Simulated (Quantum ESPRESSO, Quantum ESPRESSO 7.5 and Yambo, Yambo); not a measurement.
# A GW chain in Yambo: SnS2 (P-3m1)

Aim: the G0W0 gap of SnS2 (P-3m1) on PBE with spin-orbit coupling, step by step.

Program: Quantum ESPRESSO 7.5 and Yambo 5.3.0. Level of theory: PBE and many-body steps on it, plane waves. Results are calculated unless marked as measured.

### Step 1. The structure

Symmetry: P-3m1, No. 164, trigonal system. The conventional cell has a = 3.646 Å, b = 3.646 Å, c = 5.893 Å, α = 90.00°, β = 90.00°, γ = 120.00°. Nearest to Sn lie 6 S at 2.52 Å. Nearest to S lie 3 Sn at 2.52 Å. Farther neighbours and most contacts between anions are not listed.

Structure file:

```cif
data_structure
_symmetry_space_group_name_H-M 'P 1'
_symmetry_Int_Tables_number 1
_cell_length_a 3.6456
_cell_length_b 3.6456
_cell_length_c 5.8934
_cell_angle_alpha 90.000
_cell_angle_beta 90.000
_cell_angle_gamma 120.000
_cell_volume 67.83
loop_
_atom_site_label
_atom_site_type_symbol
_atom_site_fract_x
_atom_site_fract_y
_atom_site_fract_z
_atom_site_occupancy
Sn1 Sn 0.00000 0.00000 0.00000 1
S2 S 0.33333 0.66667 0.23465 1
S3 S 0.66667 0.33333 0.76535 1
```

The lattice is a measured one from papers, the positions are the Materials Project's; both are kept fixed.

### Step 2. Ground state

This step: Quantum ESPRESSO 7.5; DFT, PBE with spin-orbit coupling, plane waves, norm-conserving pseudopotentials.

The ground-state density comes first.

Input file pw.in:

```
&control
  calculation = 'scf'
  prefix = 'x'
  outdir = 'o'
  pseudo_dir = 'pseudo'
/
&system
  ibrav = 0
  nat = 3
  ntyp = 2
  ecutwfc = 84.0
  nbnd = 44
  force_symmorphic = .true.
  noncolin = .true.
  lspinorb = .true.
/
&electrons
  conv_thr = 1e-10
  electron_maxstep = 80
  mixing_beta = 0.5
/
ATOMIC_SPECIES
  Sn 118.71 Sn.upf
  S 32.06 S.upf
CELL_PARAMETERS angstrom
  3.6455998776 0.0000000284 0.0000000000
  -1.8227999634 3.1571820918 0.0000000000
  0.0000000000 0.0000000000 5.8934000000
ATOMIC_POSITIONS crystal
  Sn 0.0000000000 0.0000000000 0.0000000000
  S 0.3333333333 0.6666666667 0.2346534700
  S 0.6666666667 0.3333333333 0.7653465300
K_POINTS automatic
  6 6 4 0 0 0
```

Launch:

```bash
OMP_NUM_THREADS=1 mpirun -n 16 pw.x -nk 8 -in pw.in > pw.out
```

The program printed:

```text
Program PWSCF v.7.5 starts

     This program is part of the open-source Quantum ESPRESSO suite
     for quantum simulation of materials; please cite
         "P. Giannozzi et al., J. Phys.:Condens. Matter 21 395502 (2009);
         "P. Giannozzi et al., J. Phys.:Condens. Matter 29 465901 (2017);
         "P. Giannozzi et al., J. Chem. Phys. 152 154105 (2020);
     in publications or presentations arising from this work. More details at
     Message from routine setup:
     using ibrav=0 with symmetry is DISCOURAGED, use correct ibrav instead

     bravais-lattice index     =            0
     lattice parameter (alat)  =       6.8892  a.u.
     unit-cell volume          =     457.7530 (a.u.)^3
     number of atoms/cell      =            3
     number of atomic types    =            2
     number of electrons       =        34.00
     number of Kohn-Sham states=           44
     kinetic-energy cutoff     =      84.0000  Ry
     charge density cutoff     =     336.0000  Ry
     scf convergence threshold =      1.0E-10
     mixing beta               =       0.5000
     number of iterations used =            8  plain     mixing
     Exchange-correlation= PBE
                           (   1   4   3   4   0   0   0)
     Non magnetic calculation with spin-orbit

     celldm(1)=   6.889185  celldm(2)=   0.000000  celldm(3)=   0.000000
     celldm(4)=   0.000000  celldm(5)=   0.000000  celldm(6)=   0.000000

     crystal axes: (cart. coord. in units of alat)
               a(1) = (   1.000000   0.000000   0.000000 )
               a(2) = (  -0.500000   0.866025   0.000000 )
               a(3) = (   0.000000   0.000000   1.616579 )

     reciprocal axes: (cart. coord. in units 2 pi/alat)
               b(1) = (  1.000000  0.577350 -0.000000 )
               b(2) = ( -0.000000  1.154701  0.000000 )
               b(3) = (  0.000000 -0.000000  0.618590 )
     Pseudo is Norm-conserving + core correction, Zval = 22.0
     Generated using ONCVPSP code by D. R. Hamann
     Using radial grid of 1668 points, 10 beta functions with:
     Pseudo is Norm-conserving + core correction, Zval =  6.0
     Generated using ONCVPSP code by D. R. Hamann
     Using radial grid of 1146 points, 10 beta functions with:
     Sn               22.00   118.71000     Sn( 1.00)
     S                 6.00    32.06000     S ( 1.00)

     12 Sym. Ops., with inversion, found

   Cartesian axes

     site n.     atom                  positions (alat units)
         1        Sn     tau(   1) = (   0.0000000   0.0000000   0.0000000  )
         2        S      tau(   2) = (  -0.0000000   0.5773503   0.3793359  )
         3        S      tau(   3) = (   0.5000000   0.2886751   1.2372431  )

     number of k points=    24
                       cart. coord. in units 2pi/alat
        k(    1) = (   0.0000000   0.0000000   0.0000000), wk =   0.0069444
        k(    2) = (   0.0000000   0.0000000   0.1546476), wk =   0.0138889
        k(    3) = (   0.0000000   0.0000000  -0.3092951), wk =   0.0069444
        k(    4) = (  -0.0000000   0.1924501   0.0000000), wk =   0.0416667
        k(    5) = (  -0.0000000   0.1924501   0.1546476), wk =   0.0416667
        k(    6) = (  -0.0000000   0.1924501  -0.3092951), wk =   0.0416667
        k(    7) = (  -0.0000000   0.3849002   0.0000000), wk =   0.0416667
        k(    8) = (  -0.0000000   0.3849002   0.1546476), wk =   0.0416667
        k(    9) = (  -0.0000000   0.3849002  -0.3092951), wk =   0.0416667
        k(   10) = (   0.0000000  -0.5773503   0.0000000), wk =   0.0208333
     [... 12 further rows ...]
        k(   23) = (  -0.0000000   0.3849002  -0.1546476), wk =   0.0416667
        k(   24) = (  -0.1666667   0.4811252  -0.1546476), wk =   0.0833333

     Dense  grid:    47651 G-vectors     FFT dimensions: (  45,  45,  72)

     Initial potential from superposition of free atoms

     starting charge      33.9984, renormalised to      34.0000
     Starting wfcs are   42 randomized atomic wfcs +    2 random wfcs

     per-process dynamical memory:    50.4 Mb

     Self-consistent Calculation

     iteration #  1     ecut=    84.00 Ry     beta= 0.50

     Threshold (ethr) on eigenvalues was too large:
     Diagonalizing with lowered threshold

     total energy              =    -487.26426745 Ry
     estimated scf accuracy    <       0.13604794 Ry

     iteration #  2     ecut=    84.00 Ry     beta= 0.50

     total energy              =    -487.29069086 Ry
     estimated scf accuracy    <       0.01864489 Ry

     iteration #  3     ecut=    84.00 Ry     beta= 0.50

     total energy              =    -487.29446007 Ry
     estimated scf accuracy    <       0.00297266 Ry

     iteration #  4     ecut=    84.00 Ry     beta= 0.50

     total energy              =    -487.29480288 Ry
     estimated scf accuracy    <       0.00036179 Ry

     iteration #  5     ecut=    84.00 Ry     beta= 0.50

     total energy              =    -487.29481697 Ry
     estimated scf accuracy    <       0.00000953 Ry

     iteration #  6     ecut=    84.00 Ry     beta= 0.50

     total energy              =    -487.29481977 Ry
     estimated scf accuracy    <       0.00000057 Ry

     iteration #  7     ecut=    84.00 Ry     beta= 0.50

     total energy              =    -487.29481994 Ry
     estimated scf accuracy    <       0.00000009 Ry

     iteration #  8     ecut=    84.00 Ry     beta= 0.50

     total energy              =    -487.29481995 Ry
     estimated scf accuracy    <          7.5E-09 Ry

     iteration #  9     ecut=    84.00 Ry     beta= 0.50

     total energy              =    -487.29481995 Ry
     estimated scf accuracy    <          4.7E-09 Ry

     iteration # 10     ecut=    84.00 Ry     beta= 0.50

     End of self-consistent calculation

          k = 0.0000 0.0000 0.0000 (  5931 PWs)   bands (ev):

  -121.4103-121.4103 -82.4679 -82.4679 -74.9092 -74.9092 -74.9030 -74.9030
   -14.1426 -14.1426 -14.1196 -14.1196 -13.1345 -13.1345 -13.0885 -13.0885
   -13.0768 -13.0768  -6.6956  -6.6956  -4.4047  -4.4047   2.1497   2.1497
     6.4546   6.4546   6.6231   6.6231   6.8860   6.8860   6.9257   6.9257
     7.4964   7.4964   9.5521   9.5521  10.8904  10.8904  12.5683  12.5683
    12.9361  12.9361  16.3239  16.3239

          k = 0.0000 0.0000 0.1546 (  5918 PWs)   bands (ev):

  -121.4103-121.4103 -82.4678 -82.4678 -74.9093 -74.9093 -74.9030 -74.9030
   -14.1423 -14.1423 -14.1197 -14.1197 -13.1342 -13.1342 -13.0884 -13.0884
   -13.0768 -13.0768  -6.6420  -6.6420  -4.5377  -4.5377   2.5575   2.5575
     6.4107   6.4107   6.5931   6.5931   6.6483   6.6483   6.9330   6.9330
     6.9739   6.9739  10.0921  10.0921  10.9331  10.9331  12.4688  12.4688
    12.8300  12.8300  16.4848  16.5168

          k = 0.0000 0.0000-0.3093 (  5936 PWs)   bands (ev):

  -121.4103-121.4103 -82.4679 -82.4679 -74.9093 -74.9093 -74.9030 -74.9030
   -14.1426 -14.1426 -14.1196 -14.1196 -13.1344 -13.1344 -13.0886 -13.0886
   -13.0767 -13.0767  -6.5829  -6.5829  -4.6720  -4.6720   3.0905   3.0905
     5.7988   5.7988   6.4191   6.4191   6.5694   6.5694   6.9759   6.9759
     7.0159   7.0159  10.4545  10.4545  10.9769  10.9769  12.3751  12.3751
    12.7297  12.7297  16.2931  16.2986

          k =-0.0000 0.1925 0.0000 (  5917 PWs)   bands (ev):

     [... further k-points ...]

     highest occupied, lowest unoccupied level (ev):     7.4964    9.0455

!    total energy              =    -487.29481995 Ry
     estimated scf accuracy    <          4.4E-11 Ry

     The total energy is the sum of the following terms:
     one-electron contribution =    -409.52231240 Ry
     hartree contribution      =     206.30499975 Ry
     xc contribution           =     -66.91107730 Ry
     ewald contribution        =    -217.16643000 Ry

     convergence has been achieved in  10 iterations

     XML data file, charge density, pseudopotentials, collected wavefunctions

=------------------------------------------------------------------------------=
   JOB DONE.
=------------------------------------------------------------------------------=
```

The job ended after 23 s (16 MPI ranks of Arm Neoverse V2, shared host; peak memory 1.7 GiB; 5.7 min of CPU time).

This step gave:

```
total energy               : -6629.9838 eV
gap                        : 1.549 eV
k of the valence top       : 0, 0, 0
k of the conduction bottom : 0, -0.5, 0.25
least direct gap           : 2.056 eV
```

The gap is indirect, with the least direct gap 0.51 eV higher.

### Step 3. Bands along the symmetry lines

The cheap functional maps the bands first; the places of the edges decide which points the dearer methods must see.

Input file pw.in:

```
&control
  calculation = 'bands'
  prefix = 'x'
  outdir = 'o'
  pseudo_dir = 'pseudo'
/
&system
  ibrav = 0
  nat = 3
  ntyp = 2
  ecutwfc = 84.0
  nbnd = 46
  force_symmorphic = .true.
  noncolin = .true.
  lspinorb = .true.
/
&electrons
  conv_thr = 1e-9
  electron_maxstep = 80
  diago_full_acc = .true.
  diago_thr_init = 5e-6
/
ATOMIC_SPECIES
  Sn 118.71 Sn.upf
  S 32.06 S.upf
CELL_PARAMETERS angstrom
  3.6455998776 0.0000000284 0.0000000000
  -1.8227999634 3.1571820918 0.0000000000
  0.0000000000 0.0000000000 5.8934000000
ATOMIC_POSITIONS crystal
  Sn 0.0000000000 0.0000000000 0.0000000000
  S 0.3333333333 0.6666666667 0.2346534700
  S 0.6666666667 0.3333333333 0.7653465300
K_POINTS crystal
  75
  0.00000000 0.00000000 0.00000000 1
  0.06250000 -0.00000000 0.00000000 1
  0.12500000 -0.00000001 0.00000000 1
  0.18750000 -0.00000001 0.00000000 1
  0.25000001 -0.00000001 0.00000000 1
  0.31250001 -0.00000001 0.00000000 1
  0.37500001 -0.00000002 0.00000000 1
  0.43750001 -0.00000002 0.00000000 1
  0.50000001 -0.00000002 0.00000000 1
  0.47916668 0.04166665 0.00000000 1
  0.45833334 0.08333331 0.00000000 1
  0.43750001 0.12499998 0.00000000 1
  0.41666667 0.16666665 0.00000000 1
  0.39583334 0.20833331 0.00000000 1
  0.37500001 0.24999998 0.00000000 1
  0.35416667 0.29166664 0.00000000 1
  0.33333334 0.33333331 0.00000000 1
  0.29166667 0.29166665 0.00000000 1
  0.25000000 0.24999998 0.00000000 1
  0.20833334 0.20833332 0.00000000 1
  0.16666667 0.16666665 0.00000000 1
  0.12500000 0.12499999 0.00000000 1
  0.08333334 0.08333333 0.00000000 1
  0.04166667 0.04166666 0.00000000 1
  0.00000000 0.00000000 0.00000000 1
  0.00000000 0.00000000 0.06250000 1
  0.00000000 0.00000000 0.12500000 1
  0.00000000 0.00000000 0.18750000 1
  0.00000000 0.00000000 0.25000000 1
  0.00000000 0.00000000 0.31250000 1
  0.00000000 0.00000000 0.37500000 1
  0.00000000 0.00000000 0.43750000 1
  0.00000000 0.00000000 0.50000000 1
  0.06250000 -0.00000000 0.50000000 1
  0.12500000 -0.00000001 0.50000000 1
  0.18750000 -0.00000001 0.50000000 1
  0.25000001 -0.00000001 0.50000000 1
  0.31250001 -0.00000001 0.50000000 1
  0.37500001 -0.00000002 0.50000000 1
  0.43750001 -0.00000002 0.50000000 1
  0.50000001 -0.00000002 0.50000000 1
  0.47916668 0.04166665 0.50000000 1
  0.45833334 0.08333331 0.50000000 1
  0.43750001 0.12499998 0.50000000 1
  0.41666667 0.16666665 0.50000000 1
  0.39583334 0.20833331 0.50000000 1
  0.37500001 0.24999998 0.50000000 1
  0.35416667 0.29166664 0.50000000 1
  0.33333334 0.33333331 0.50000000 1
  0.29166667 0.29166665 0.50000000 1
  0.25000000 0.24999998 0.50000000 1
  0.20833334 0.20833332 0.50000000 1
  0.16666667 0.16666665 0.50000000 1
  0.12500000 0.12499999 0.50000000 1
  0.08333334 0.08333333 0.50000000 1
  0.04166667 0.04166666 0.50000000 1
  0.00000000 0.00000000 0.50000000 1
  0.50000001 -0.00000002 0.50000000 1
  0.50000001 -0.00000002 0.43750000 1
  0.50000001 -0.00000002 0.37500000 1
  0.50000001 -0.00000002 0.31250000 1
  0.50000001 -0.00000002 0.25000000 1
  0.50000001 -0.00000002 0.18750000 1
  0.50000001 -0.00000002 0.12500000 1
  0.50000001 -0.00000002 0.06250000 1
  0.50000001 -0.00000002 0.00000000 1
  0.33333334 0.33333331 0.50000000 1
  0.33333334 0.33333331 0.43750000 1
  0.33333334 0.33333331 0.37500000 1
  0.33333334 0.33333331 0.31250000 1
  0.33333334 0.33333331 0.25000000 1
  0.33333334 0.33333331 0.18750000 1
  0.33333334 0.33333331 0.12500000 1
  0.33333334 0.33333331 0.06250000 1
  0.33333334 0.33333331 0.00000000 1
```

Launch:

```bash
OMP_NUM_THREADS=1 mpirun -n 16 pw.x -nk 16 -in pw.in > pw.out
```

The program printed:

```text
[banner, memory and clock lines left out]
Program PWSCF v.7.5 starts

     Atomic positions and unit cell read from directory:
     o/x.save/

     Message from routine setup:
     using ibrav=0 with symmetry is DISCOURAGED, use correct ibrav instead

     G-vector sticks info

     bravais-lattice index     =            0
     lattice parameter (alat)  =       6.8892  a.u.
     unit-cell volume          =     457.7530 (a.u.)^3
     number of atoms/cell      =            3
     number of atomic types    =            2
     number of electrons       =        34.00
     number of Kohn-Sham states=           46
     kinetic-energy cutoff     =      84.0000  Ry
     charge density cutoff     =     336.0000  Ry
     Exchange-correlation= PBE
                           (   1   4   3   4   0   0   0)
     Non magnetic calculation with spin-orbit

     celldm(1)=   6.889185  celldm(2)=   0.000000  celldm(3)=   0.000000
     celldm(4)=   0.000000  celldm(5)=   0.000000  celldm(6)=   0.000000

     crystal axes: (cart. coord. in units of alat)
               a(1) = (   1.000000   0.000000   0.000000 )
               a(2) = (  -0.500000   0.866025   0.000000 )
               a(3) = (   0.000000   0.000000   1.616579 )

     reciprocal axes: (cart. coord. in units 2 pi/alat)
               b(1) = (  1.000000  0.577350 -0.000000 )
               b(2) = ( -0.000000  1.154701  0.000000 )
               b(3) = (  0.000000 -0.000000  0.618590 )
     Pseudo is Norm-conserving + core correction, Zval = 22.0
     Generated using ONCVPSP code by D. R. Hamann
     Using radial grid of 1668 points, 10 beta functions with:
     Pseudo is Norm-conserving + core correction, Zval =  6.0
     Generated using ONCVPSP code by D. R. Hamann
     Using radial grid of 1146 points, 10 beta functions with:
     Sn               22.00   118.71000     Sn( 1.00)
     S                 6.00    32.06000     S ( 1.00)

     12 Sym. Ops., with inversion, found

   Cartesian axes

     site n.     atom                  positions (alat units)
         1        Sn     tau(   1) = (   0.0000000   0.0000000   0.0000000  )
         2        S      tau(   2) = (  -0.0000000   0.5773503   0.3793359  )
         3        S      tau(   3) = (   0.5000000   0.2886751   1.2372431  )

     number of k points=    75
                       cart. coord. in units 2pi/alat
        k(    1) = (   0.0000000   0.0000000   0.0000000), wk =   0.0133333
        k(    2) = (   0.0625000   0.0360844   0.0000000), wk =   0.0133333
        k(    3) = (   0.1250000   0.0721688   0.0000000), wk =   0.0133333
[...]
[... 63 further rows ...]
        k(   74) = (   0.3333333   0.5773502   0.0386619), wk =   0.0133333
        k(   75) = (   0.3333333   0.5773502   0.0000000), wk =   0.0133333

     Dense  grid:    47651 G-vectors     FFT dimensions: (  45,  45,  72)

     The potential is recalculated from file :
     o/x.save/charge-density

     Starting wfcs are   42 randomized atomic wfcs +    4 random wfcs

     Band Structure Calculation

     End of band structure calculation

          k = 0.0000 0.0000 0.0000 (  5931 PWs)   bands (ev):

  -121.4103-121.4103 -82.4679 -82.4679 -74.9093 -74.9093 -74.9031 -74.9031
   -14.1426 -14.1426 -14.1196 -14.1196 -13.1345 -13.1345 -13.0885 -13.0885
   -13.0768 -13.0768  -6.6956  -6.6956  -4.4047  -4.4047   2.1497   2.1497
     6.4545   6.4545   6.6231   6.6231   6.8860   6.8860   6.9257   6.9257
[...]
12.9361  12.9361  16.3237  16.3239  16.7257  16.7305

          k = 0.0625 0.0361 0.0000 (  5893 PWs)   bands (ev):

  -121.4103-121.4103 -82.4679 -82.4679 -74.9092 -74.9092 -74.9030 -74.9030
[...]
12.9579  12.9579  16.3720  16.3721  16.4896  16.4898

          k = 0.1250 0.0722 0.0000 (  5915 PWs)   bands (ev):

  -121.4103-121.4103 -82.4679 -82.4679 -74.9093 -74.9093 -74.9031 -74.9031
[...]
13.1853  13.1853  15.7216  15.7216  16.7865  16.7868

[...]
k = 0.3333 0.5774 0.0387 (  5985 PWs)   bands (ev):

  -121.4104-121.4104 -82.4681 -82.4681 -74.9095 -74.9095 -74.9037 -74.9037
[...]
15.0191  15.0191  15.3344  15.3344  16.1334  16.1344

          k = 0.3333 0.5774 0.0000 (  6000 PWs)   bands (ev):

  -121.4104-121.4104 -82.4681 -82.4681 -74.9095 -74.9095 -74.9037 -74.9037
[...]
3.5736   3.5736   3.6711   3.6711   4.0746   4.0746   6.2592   6.2592
     6.2675   6.2675   9.9975   9.9975  14.7804  14.7804  15.0066  15.0067
    15.0564  15.0564  15.3520  15.3520  16.0719  16.0734

     XML data file, pseudopotentials, collected wavefunctions
```

Run time: 23 s. Hardware: 16 MPI ranks; peak memory 1.9 GiB.

This step gave:

```yaml
gap: 1.549 eV
k_of_the_valence_top: 0, 0, 0
k_of_the_conduction_bottom: 0.5, 0, 0.25
least_direct_gap: 2.056 eV
```

The gap is 1.549 eV, as in the run before at this level.

Electronic bands along the path, in eV, zero at the top of the highest filled band:

```
    point  band 31  band 32  band 33  band 34  band 35  band 36  band 37  band 38
        Γ    -0.57    -0.57     0.00     0.00     2.06     2.06     3.39     3.39
  halfway    -0.32    -0.32    -0.18    -0.18     2.61     2.61     4.71     4.71
        M    -0.86    -0.86    -0.43    -0.43     1.64     1.64     4.51     4.51
  halfway    -1.20    -1.20    -0.90    -0.90     2.34     2.34     5.85     5.85
        K    -1.24    -1.24    -1.23    -1.23     2.50     2.50     7.28     7.28
  halfway    -1.27    -1.27    -0.15    -0.15     2.93     2.93     5.47     5.47
        Γ    -0.57    -0.57     0.00     0.00     2.06     2.06     3.39     3.39
  halfway    -0.56    -0.56    -0.52    -0.52     2.60     2.60     3.44     3.44
        A    -0.52    -0.52    -0.48    -0.48     2.96     2.96     3.48     3.48
  halfway    -1.20    -1.20    -0.49    -0.49     2.46     2.46     5.02     5.02
        L    -0.73    -0.73    -0.68    -0.68     1.65     1.65     4.74     4.74
  halfway    -0.63    -0.63    -0.40    -0.40     2.57     2.57     5.60     5.60
        H    -0.40    -0.40    -0.39    -0.39     3.35     3.35     5.75     5.75
  halfway    -0.87    -0.87    -0.81    -0.81     2.90     2.90     5.28     5.28
        A    -0.52    -0.52    -0.48    -0.48     2.96     2.96     3.48     3.48
jump to L    -0.73    -0.73    -0.68    -0.68     1.65     1.65     4.74     4.74
  halfway    -0.68    -0.68    -0.56    -0.56     1.55     1.55     4.57     4.57
        M    -0.86    -0.86    -0.43    -0.43     1.64     1.64     4.51     4.51
jump to H    -0.40    -0.40    -0.39    -0.39     3.35     3.35     5.75     5.75
  halfway    -0.82    -0.82    -0.81    -0.81     2.90     2.90     6.43     6.43
        K    -1.24    -1.24    -1.23    -1.23     2.50     2.50     7.28     7.28
```

(Part 1 of 3 ends here.)

[Paths, hosts, dates, memory and timing lines, banners, echoed tables and standing remarks are left out of the program output.]

[Logs are printed without paths, hosts, clocks, repeated set-up lines and the standing remarks that a program may print on its own settings, such as how far it seeks lower states.]

[Runs of the session that timed out or met a known fault of the program may be left out.]

[Hosts, paths, dates, database ids (printed as entryN), source tags and the programs' standing remarks are cut or masked in the printed files.]
